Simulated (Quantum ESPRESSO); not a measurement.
## TePb (Fm-3m): Raman and infrared activity

It takes space group Fm-3m (No. 225, cubic). Conventional cell: a = 6.380 Å, b = 6.380 Å, c = 6.380 Å, α = 90.00°, β = 90.00°, γ = 90.00°. Te has 6 Pb at 3.19 Å nearest. Pb has 6 Te at 3.19 Å nearest. Farther neighbours and most contacts between anions are not listed.

```
CELL_PARAMETERS angstrom
-3.19019 0.00000 3.19019
0.00000 3.19019 3.19019
-3.19019 3.19019 0.00000
ATOMIC_POSITIONS crystal
Te 0.50000 0.50000 0.50000
Pb 0.00000 0.00000 0.00000
```

- method: DFT LDA, scalar-relativistic, plane waves, PseudoDojo norm-conserving pseudopotentials
- program: Quantum ESPRESSO 8.0 development, patched
- settings of one run: cutoff 82 Ry, 8×8×8 k-mesh, fixed occupations, response threshold 1.00e-18, field response on, Raman on, q point (0, 0, 0)
- notes: The field response is not converged in its k mesh. ε∞, the Born charges and what follows from them are probably not converged in the k mesh. These are harmonic frequencies at zero temperature: anharmonic shifts and linewidths and thermal expansion are left out. Spin-orbit coupling is left out, which can matter for the heavy elements here.
- space group after relaxation: Fm-3m
- volume per atom: 32.5 Å³
- gap on the k-mesh: 0.575 eV
- highest optical zone-centre mode (no LO-TO term): 44.8 cm⁻¹
- highest mode moved by the LO-TO term (probably not converged in the k mesh): 107.6 cm⁻¹
- mean high-frequency dielectric constant (probably not converged in the k mesh): 34.6
- largest Born charge in size (third of the trace) (probably not converged in the k mesh): 5.90 e
- mean static dielectric constant (probably not converged in the k mesh): 199.3
- imaginary optical modes at the zone centre (no q mesh in this session): none

No mode is Raman active in this structure; the strongest infrared line lies at 45 cm⁻¹. At the LDA level the optical modes of TePb (Fm-3m) at the zone centre (no LO-TO term) lie at 45 cm⁻¹.

Measured cost of this study's runs, whether or not they are used above (LDA, TePb, 2 atoms), on shared hosts:

| program | run | k-mesh | cutoff | hardware | runs | wall time |
| --- | --- | --- | --- | --- | --- | --- |
| Quantum ESPRESSO's pw.x | SCF | 6×6×6 | 82 Ry | 4 MPI ranks of AMD EPYC (Zen 3) | 1 | 14 s |
| Quantum ESPRESSO's pw.x | cell relaxation | 8×8×8 | 98 Ry | 4 MPI ranks of AMD EPYC (Zen 3) | 1 | 4.6 min |
| Quantum ESPRESSO's pw.x | SCF | 8×8×8 | 82 Ry | 4 MPI ranks of AMD EPYC (Zen 3) | 1 | 37 s |
| Quantum ESPRESSO's ph.x | phonons by linear response | 8×8×8 | 82 Ry | 4 MPI ranks of AMD EPYC (Zen 3) | 1 | 42 min |
| Quantum ESPRESSO's dynmat.x | zone-centre modes, IR and Raman | 8×8×8 | 82 Ry | 1 thread of AMD EPYC (Zen 3) | 2 | 0.88 to 0.9 s each |
| Quantum ESPRESSO's dynmat.x | zone-centre modes, IR and Raman (altered settings) | 8×8×8 | 82 Ry | 1 thread of AMD EPYC (Zen 3) | 1 | 0.85 s |

Each time is that of one step. Some steps read the files of earlier runs, which need not all be listed here.

[Host names and launcher messages were left out of these logs when they were recorded.]

[Logs are printed without paths, hosts, clocks, repeated set-up lines and the standing remarks that a program may print on its own settings, such as how far it seeks lower states.]

[Hosts, paths, dates, database ids (printed as entryN), source tags and the programs' standing remarks are cut or masked in the printed files.]
